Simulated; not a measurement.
## GaP (F-43m): in-plane stress against strain, fitted and tested on a withheld row

System: GaP (F-43m), 1 P and 1 Ga in the cell. From the study “GaP (F-43m) under biaxial strain in the (001) plane”.

Method: DFT LDA, scalar-relativistic, plane waves, PAW; PAW set soft_1. Settings shared by all rows: cutoff 420 eV. The PAW files were made for PBE; the program adapts parts of them to the functional of the run, but their partial waves stay those of PBE, an approximation that was not tested in this session. Only the zone centre was solved, so an instability at another wavevector cannot show here.

Stress is positive in compression; energies are extrapolated to zero smearing, and E0 is that at rest; the axis is the normal of the plane; the edges not held and the atoms are relaxed in each cell.

Results; the value marked ? is withheld:

```csv
strain (%),in-plane stress (GPa)
-4,6.83
-3,4.95
-2,3.19
-1,1.54
0,0.00
1,-1.44
2,-2.78
3,-4.03
4,?
```

**Question.** Fit the rows given and predict the in-plane stress at strain = 4 %.

**Law.** Hooke's law makes the stress proportional to the strain at first, and higher-order elasticity bends the line, so a cubic is fitted; stress is positive in compression. In symbols, σ = c0 + c1 x + c2 x² + c3 x³, x in %, with in-plane stress in GPa.

**Fit.** Least squares on 8 rows gives c0 = -5.4113e-4, c1 = -1.489, c2 = 0.051212 and c3 = -8.5859e-4.

```csv
strain (%),computed,fit,computed − fit
-4,6.83,6.830,0.000
-3,4.95,4.951,-0.001
-2,3.19,3.189,0.001
-1,1.54,1.541,-0.001
0,0.00,-0.001,0.001
1,-1.44,-1.439,-0.001
2,-2.78,-2.781,0.001
3,-4.03,-4.030,0.000
```

The slope at zero strain gives a biaxial modulus of −100 c1 = 149 GPa in the (001) plane.

**Prediction.** At strain = 4 % the law predicts -5.192 GPa. The computed value is -5.19 GPa, within one unit of its last digit of the prediction. The row lies beyond the fitted rows, so this is an extrapolation. The miss is of the size of the rounding of the printed values.

Wall times in the study that this comes from, which may hold more runs than are used here (LDA, GaP, 2 atoms, cutoff 420 eV), all on 4 threads of Intel Xeon 6975P-C (Granite Rapids), shared host:

| run | k-mesh | runs | wall time |
| --- | --- | --- | --- |
| cell relaxation | 8×8×8 | 1 | 2.4 s |
| cell relaxation | 12×12×12 | 9 | 1.4 to 8.4 s each |
| DFPT phonons | 12×12×12 | 9 | 17 to 61 s each |

[Logs are printed without paths, hosts, clocks, repeated set-up lines and the standing remarks that a program may print on its own settings, such as how far it seeks lower states.]

[Hosts, paths, dates, database ids (printed as entryN), source tags and the programs' standing remarks are cut or masked in the printed files.]
